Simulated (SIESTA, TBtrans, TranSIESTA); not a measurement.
# point contact of two Ir(111) tips, apexes (Ir and Ir) 3.09 Å apart as built, 3 x 3 cell (relaxed at zero bias, lead layers held): electron transport, part 4 of 4

The experiment to be met: low-temperature conductance histograms of Rh, Pd, Ir and Pt show a single peak, centred between 1.5 and 2.5 G0, taken as a one-atom contact (Quantum properties of atomic-sized conductors (review, 2002), arXiv cond-mat/0208239). Which level of theory is enough for the transmission of point contact of two Ir(111) tips, apexes (Ir and Ir) 3.09 Å apart as built, 3 x 3 cell (relaxed at zero bias, lead layers held)? The current runs along the third cell vector; the first and last atoms are layers of the leads.

SIESTA 5.4.2, TBtrans 5.4.2 and TranSIESTA 5.4.2; PBE, numerical atomic orbitals (SZP), PseudoDojo norm-conserving files converted to PSML; other levels are named step by step (the session's first sound run).

So far, conductance (G₀): step 5 (T(E) at 0 V, case PBE, SZP, periodic) 0.699; step 7 (case basis SZ) 0.0187; step 9 (case basis DZP) 0.722; step 11 (LDA PseudoDojo norm-conserving, case functional LDA) 0.707; step 12 (case transverse k mesh 1×1) 0.924.

### 13. Self-consistent junction, 0 V

This step: PBE, numerical atomic orbitals (SZP), PseudoDojo norm-conserving files converted to PSML; open system by non-equilibrium Green functions (TranSIESTA 5.4.2).

Changed here: open boundaries. A periodic run needs no contour and no self-energies in its cycle; at zero bias it agrees with the open one where the leads screen well.

Input file DEV.fdf:

```
SystemLabel DEV
NumberOfAtoms 71
NumberOfSpecies 1
%block ChemicalSpeciesLabel
  1 77 Ir
%endblock ChemicalSpeciesLabel
LatticeConstant 1.0 Ang
%block LatticeVectors
  8.209510 0.000000 0.000000
  4.104755 7.109644 0.000000
  0.000000 0.000000 25.210021
%endblock LatticeVectors
AtomicCoordinatesFormat Ang
%block AtomicCoordinatesAndAtomicSpecies
  0.000000 0.000000 1.117173 1
  1.368252 2.369881 1.117173 1
  2.736503 4.739763 1.117173 1
  2.736503 0.000000 1.117173 1
  4.104755 2.369881 1.117173 1
  5.473006 4.739763 1.117173 1
  5.473006 0.000000 1.117173 1
  6.841258 2.369881 1.117173 1
  8.209510 4.739763 1.117173 1
  1.368252 0.789960 3.351518 1
  2.736503 3.159842 3.351518 1
  4.104755 5.529723 3.351518 1
  4.104755 0.789960 3.351518 1
  5.473006 3.159842 3.351518 1
  6.841258 5.529723 3.351518 1
  6.841258 0.789960 3.351518 1
  8.209510 3.159842 3.351518 1
  9.577761 5.529723 3.351518 1
  2.736503 1.579921 5.585864 1
  4.104755 3.949802 5.585864 1
  5.473006 6.319684 5.585864 1
  5.473006 1.579921 5.585864 1
  6.841258 3.949802 5.585864 1
  8.209510 6.319684 5.585864 1
  8.209510 1.579921 5.585864 1
  9.577761 3.949802 5.585864 1
  10.946013 6.319684 5.585864 1
  5.472788 4.626294 7.616903 1
  4.202216 2.426151 7.616571 1
  6.742882 2.426427 7.616903 1
  5.472531 3.159568 9.583458 1
  5.472599 3.159607 13.395519 1
  5.472640 4.626197 15.365263 1
  4.201951 2.425998 15.365451 1
  6.742724 2.426347 15.365263 1
  2.736503 1.579921 17.389811 1
  4.104755 3.949802 17.389811 1
  5.473006 6.319684 17.389811 1
  5.473006 1.579921 17.389811 1
  6.841258 3.949802 17.389811 1
  8.209510 6.319684 17.389811 1
  8.209510 1.579921 17.389811 1
  9.577761 3.949802 17.389811 1
  10.946013 6.319684 17.389811 1
  0.000000 0.000000 19.624157 1
  1.368252 2.369881 19.624157 1
  2.736503 4.739763 19.624157 1
  2.736503 0.000000 19.624157 1
  4.104755 2.369881 19.624157 1
  5.473006 4.739763 19.624157 1
  5.473006 0.000000 19.624157 1
  6.841258 2.369881 19.624157 1
  8.209510 4.739763 19.624157 1
  1.368252 0.789960 21.858503 1
  2.736503 3.159842 21.858503 1
  4.104755 5.529723 21.858503 1
  4.104755 0.789960 21.858503 1
  5.473006 3.159842 21.858503 1
  6.841258 5.529723 21.858503 1
  6.841258 0.789960 21.858503 1
  8.209510 3.159842 21.858503 1
  9.577761 5.529723 21.858503 1
  2.736503 1.579921 24.092848 1
  4.104755 3.949802 24.092848 1
  5.473006 6.319684 24.092848 1
  5.473006 1.579921 24.092848 1
  6.841258 3.949802 24.092848 1
  8.209510 6.319684 24.092848 1
  8.209510 1.579921 24.092848 1
  9.577761 3.949802 24.092848 1
  10.946013 6.319684 24.092848 1
%endblock AtomicCoordinatesAndAtomicSpecies
XC.Functional GGA
XC.Authors PBE
PAO.BasisSize SZP
PAO.EnergyShift 0.01 Ry
PAO.SplitNorm 0.15
Mesh.Cutoff 300 Ry
ElectronicTemperature 300 K
Spin non-polarized
MaxSCFIterations 200
SCF.MustConverge true
SCF.DM.Tolerance 0.002
SCF.H.Tolerance 0.03 eV
TS.SCF.DM.Tolerance 0.0001
TS.SCF.H.Tolerance 2.205e-04 Ry
SCF.Mixer.Method Pulay
SCF.Mixer.Weight 0.05
SCF.Mixer.History 10
WriteMullikenPop 1
%block kgrid.MonkhorstPack
  4 0 0 0.0
  0 4 0 0.0
  0 0 2 0.0
%endblock kgrid.MonkhorstPack
%block TS.Elecs
  Left
  Right
%endblock TS.Elecs
%block TS.Elec.Left
  HS ELEC.TSHS
  chemical-potential Left
  semi-inf-direction -A3
  electrode-position 1
  bulk false
  Eta 0.0001 eV
  Out-of-core true
  tbt.Out-of-core false
%endblock TS.Elec.Left
%block TS.Elec.Right
  HS ELEC.TSHS
  chemical-potential Right
  semi-inf-direction +A3
  electrode-position end -1
  bulk false
  Eta 0.0001 eV
  Out-of-core true
  tbt.Out-of-core false
%endblock TS.Elec.Right
%block TS.ChemPots
  Left
  Right
%endblock TS.ChemPots
%block TS.ChemPot.Left
  mu V/2
  contour.eq
    begin
      C-Left
      T-Left
    end
%endblock TS.ChemPot.Left
%block TS.Contour.C-Left
  part circle
  from -120.0 eV + V/2 to -10 kT + V/2
  points 40
  method g-legendre
%endblock TS.Contour.C-Left
%block TS.Contour.T-Left
  part tail
  from prev to inf
  points 10
  method g-fermi
%endblock TS.Contour.T-Left
%block TS.ChemPot.Right
  mu -V/2
  contour.eq
    begin
      C-Right
      T-Right
    end
%endblock TS.ChemPot.Right
%block TS.Contour.C-Right
  part circle
  from -120.0 eV - V/2 to -10 kT - V/2
  points 40
  method g-legendre
%endblock TS.Contour.C-Right
%block TS.Contour.T-Right
  part tail
  from prev to inf
  points 10
  method g-fermi
%endblock TS.Contour.T-Right
TS.Elecs.Neglect.Principal true
TS.Contours.Eq.Pole 2.5 eV
%block TS.Contours.nEq
  neq
%endblock TS.Contours.nEq
%block TS.Contour.nEq.neq
  part line
  from -|V|/2 - 5 kT to |V|/2 + 5 kT
  delta 0.02 eV
  method mid-rule
%endblock TS.Contour.nEq.neq
SaveElectrostaticPotential true
DM.UseSaveDM true
SolutionMethod transiesta
TS.Voltage 0 eV
TS.SCF.dQ.Converge false
TS.Contours.nEq.Eta 0.005 eV
```

Launch:

```console
$ OMP_NUM_THREADS=1 mpirun -n 8 siesta DEV.fdf > open.scf0.out
```

The program printed:

```text
[...]
initatomlists: Number of atoms, orbitals, and projectors:     71   923  2272
siesta: k-grid: Number of k-points = 23
ts: Voltage                                         =    0.0000 Volts
Attempting to read DM, EDM from TSDE file... Failed...
Attempting to read DM from file... Failed...
InitMesh: MESH = 80 x 80 x 270 = 1728000
[...]
iscf     Eharris(eV)        E_KS(eV)     FreeEng(eV)     dDmax    Ef(eV) dHmax(eV)
[...]
ts-scf:   11  -222346.971501  -222343.503577  -222343.503577  0.016590 -2.100744  0.863413
ts-q:   279.961   452.552     2.864   451.102     6.505 -0.750E+01
ts-scf:   12  -222350.028983  -222347.202348  -222347.202348  0.018745 -2.100744  0.571914
ts-q:   279.900   452.524     2.869   451.102     6.505 -0.758E+01
ts-scf:   13  -222346.641580  -222346.905182  -222346.905182  0.004581 -2.100744  0.286737
ts-q:   279.642   452.317     2.874   450.893     6.518 -0.824E+01
ts-scf:   14  -222343.333805  -222344.901058  -222344.901058  0.008633 -2.100744  0.563944
[...]
Total charge                  [Q]  :   1195.28847
Excess charge                [dQ]  : -1.17115E+01
siesta:         Total = -222259.806773
siesta:         Fermi =      -2.100744
dhscf: Vacuum level (max, mean) =    7.656236    6.648644 eV
Job completed
```

Run time: 14 min. Hardware: 8 MPI ranks of Arm Neoverse V2, shared host; peak memory 2.3 GiB.

The run finished with changed settings (negf = true); it serves as a test.

The cycle met its tolerances with 12 electrons missing, so this case is not a sound solution and its transmission is not used. The charge balance is the check that shows it.

### 14. T(E) at 0 V

This step: PBE, numerical atomic orbitals (SZP), PseudoDojo norm-conserving files converted to PSML; open system by non-equilibrium Green functions (TBtrans 5.4.2).

Input file TBT.fdf:

```
TS.Voltage 0 eV
%block TBT.k
  4 0 0 0.0
  0 4 0 0.0
  0 0 1 0.0
%endblock TBT.k
%block TBT.Contour.line
  from -1.02 eV to 1.02 eV
  delta 0.04 eV
  method mid-rule
%endblock TBT.Contour.line
TBT.T.Bulk true
TBT.DOS.Gf true
TBT.T.Eig 5
TBT.Elecs.Eta 0.0001 eV
%include DEV.fdf
```

Launch:

```console
$ OMP_NUM_THREADS=1 mpirun -n 8 tbtrans TBT.fdf > open.tbt0.out
```

The program printed:

```text
[set-up: chosen lines alone; mixer, timer, moment and ruler lines and repeats of a warning are left out throughout]
                           *  WELCOME TO TBtrans  *
reinit: Reading from file TBT.fdf
reinit: System Label: DEV
tbt: Number of transport k-points = 10
tbt: Electronic temperature (reference)             =  300.0000 K
tbt: No applied bias
tbt:           >> Electrodes <<
tbt: >> Left
tbt:   Chemical shift                               =    0.000000 eV
tbt:   Electronic temperature                       =  300.000000 K
tbt:   Electrode self-energy imaginary Eta          =  0.1000E-03 eV
tbt: >> Right
tbt:   Chemical shift                               =    0.000000 eV
tbt:   Electronic temperature                       =  300.000000 K
tbt:   Electrode self-energy imaginary Eta          =  0.1000E-03 eV
ts:              >> TBtrans contour <<
 Left principal cell is perfect!
 Right principal cell is perfect!
Region (17): [A]-device
  [ 28 -- 44 ]
  [ 1 -- 27 ]
  [ 28 -- 32 ]
  [ 45 -- 71 ]
  [ 32 -- 44 ]
Region (2): [TRI] device region
tbt: [memory] sum of electrode and sparse: 36.561 MB
tbt: Estimated file size of DEV.TBT.nc: 1.822 MB
[...]
Currents (ensure entire Fermi function window):
Left -> Right, V [V] / I [A]:  0.00000     V /  0.00000     A
Left -> Right, V [V] / P [W]:  0.00000     V /  0.00000     W
```

Elapsed: 4.6 min, on 8 MPI ranks; peak memory 0.88 GiB.

The run finished with changed settings (negf = true); it serves as a test.

The cycle met its tolerances with 12 electrons missing, so this case is not a sound solution and its transmission is not used. The charge balance is the check that shows it.

The two runs compared:

```tsv
quantity	this run	sound run	difference
transmission at the Fermi level	0.18964	0.68588	-0.496
conductance (G₀)	0.16422	0.69886	-0.535
```

One result that differs is the conductance, 0.164 G₀ against 0.699 G₀.

### 15. The ladder of levels

This step: transmission of one junction over levels of basis, functional and code, with cost (SIESTA post-processed).

The levels are set side by side. They share one geometry, unless a row names other leads, so they differ by the settings that each row names.

Times from shared hosts; unsound rungs are left out. Ladder, by row:

```tsv
level	program	T at E_F, sum over listed spins	conductance (G0)	r.m.s. of T(E) from the first row	core-minutes, all zero-bias steps
PBE, SZP, periodic	TBtrans	0.6859	0.6989	0	100.8
basis SZ	TBtrans	0.0208	0.01868	0.8628	47.57
basis DZP	TBtrans	0.7159	0.7221	0.1134	321.2
functional LDA	TBtrans	0.6941	0.7069	0.07574	98.71
transverse k mesh 1×1	TBtrans	0.9091	0.924	0.2463	66.98
```

1e-10 stands for smaller values and for energies where a level's lead has no channel. The transmission by energy, zero at the Fermi level:

```tsv
energy (eV)	PBE, SZP, periodic	basis SZ	basis DZP	functional LDA	transverse k mesh 1×1
-1.000	0.187	0.0779	0.159	0.183	0.00428
-0.920	0.163	0.0670	0.161	0.154	0.00634
-0.800	0.235	0.0337	0.221	0.234	0.00969
-0.720	0.276	0.0275	0.272	0.273	0.00610
-0.600	0.219	0.0185	0.188	0.223	0.273
-0.520	0.381	0.0182	0.301	0.402	0.558
-0.400	0.469	0.0154	0.433	0.510	0.731
-0.320	0.580	0.0143	0.531	0.622	0.755
-0.200	0.833	0.0132	0.785	0.826	0.794
-0.160	0.853	0.0133	0.807	0.849	0.898
-0.120	0.843	0.0143	0.829	0.842	0.928
0.000	0.686	0.0208	0.716	0.694	0.909
0.120	0.678	0.0266	0.692	0.688	1.01
0.200	0.906	0.0494	0.907	0.934	0.973
0.320	0.913	0.0879	0.919	0.894	0.957
0.360	0.973	0.110	1.05	0.990	0.967
0.400	1.02	0.105	1.11	1.04	0.991
0.480	1.14	0.0676	1.39	1.26	1.10
0.600	1.62	0.0292	1.59	1.67	2.16
0.640	1.75	0.0276	1.49	1.69	2.74
0.720	1.62	0.0159	1.25	1.37	1.48
0.800	1.20	0.0140	1.07	1.08	1.12
0.880	1.07	0.0129	1.05	1.02	1.05
1.000	1.04	0.0124	1.03	1.03	0.980
```

### 16. Results

| Property | Result |
| --- | --- |
| conductance, PBE, SZP, periodic | 0.699 G₀ |
| conductance, basis SZ | 0.0187 G₀ |
| conductance, basis DZP | 0.722 G₀ |
| conductance, functional LDA | 0.707 G₀ |
| conductance, transverse k mesh 1×1 | 0.924 G₀ |
| largest force component left on a free atom in the relaxation shown, at its settings | 0.0449 eV/Å |

In words: With T(E) at one k-point, a test of sampling and no level, the conductance is 0.924 G0. The conductance is 0.722 G0 by basis DZP and spans 0.0187 (basis SZ) to 0.722 G0 (basis DZP) over the 4 levels of the ladder counted here; side tests aren't counted. So the choice decides the result. Against the experiment, the case PBE, SZP, periodic gives 0.699 G0, which is lower; 0 of the 5 cases fall between 1.5 and 2.5 G0. A histogram averages over many geometries, of which this is one. Among rungs that give a conductance the cost spans 48 to 321 core-minutes on shared hosts, where costs within about 30 % count as alike and the number of cycles enters too; among the ladder's rungs the cheapest within 10 % of the conductance by PBE, SZP, periodic is functional LDA or PBE, SZP, periodic, a match at the Fermi level that need not hold over the whole curve. The lower face lies in the electrode layer itself, so the junction's own Hamiltonian is kept there and the leads enter by their self-energies alone. In the case basis SZ T(E) doesn't run one way near the Fermi level; it lies from 0.015 to 0.021 within 0.08 eV. T(E) is not on one transverse mesh throughout (4×4 and 1×1), so differences between cases hold the meshes' errors too. After the relaxation the apexes stand 3.81 Å apart. Spin-orbit coupling is left out. Of the session's 20 records, 6 are not shown: repeated electrode runs and relaxations, cycles of the same form as earlier ones, some side tests of settings, or summaries that rest on unsound runs.

[Logs are printed without paths, hosts, clocks, repeated set-up lines and the standing remarks that a program may print on its own settings, such as how far it seeks lower states.]

[Hosts, paths, dates, database ids (printed as entryN), source tags and the programs' standing remarks are cut or masked in the printed files.]

[The hand estimate by Mott's formula is printed only where it lies within 25 % of the full integral.]
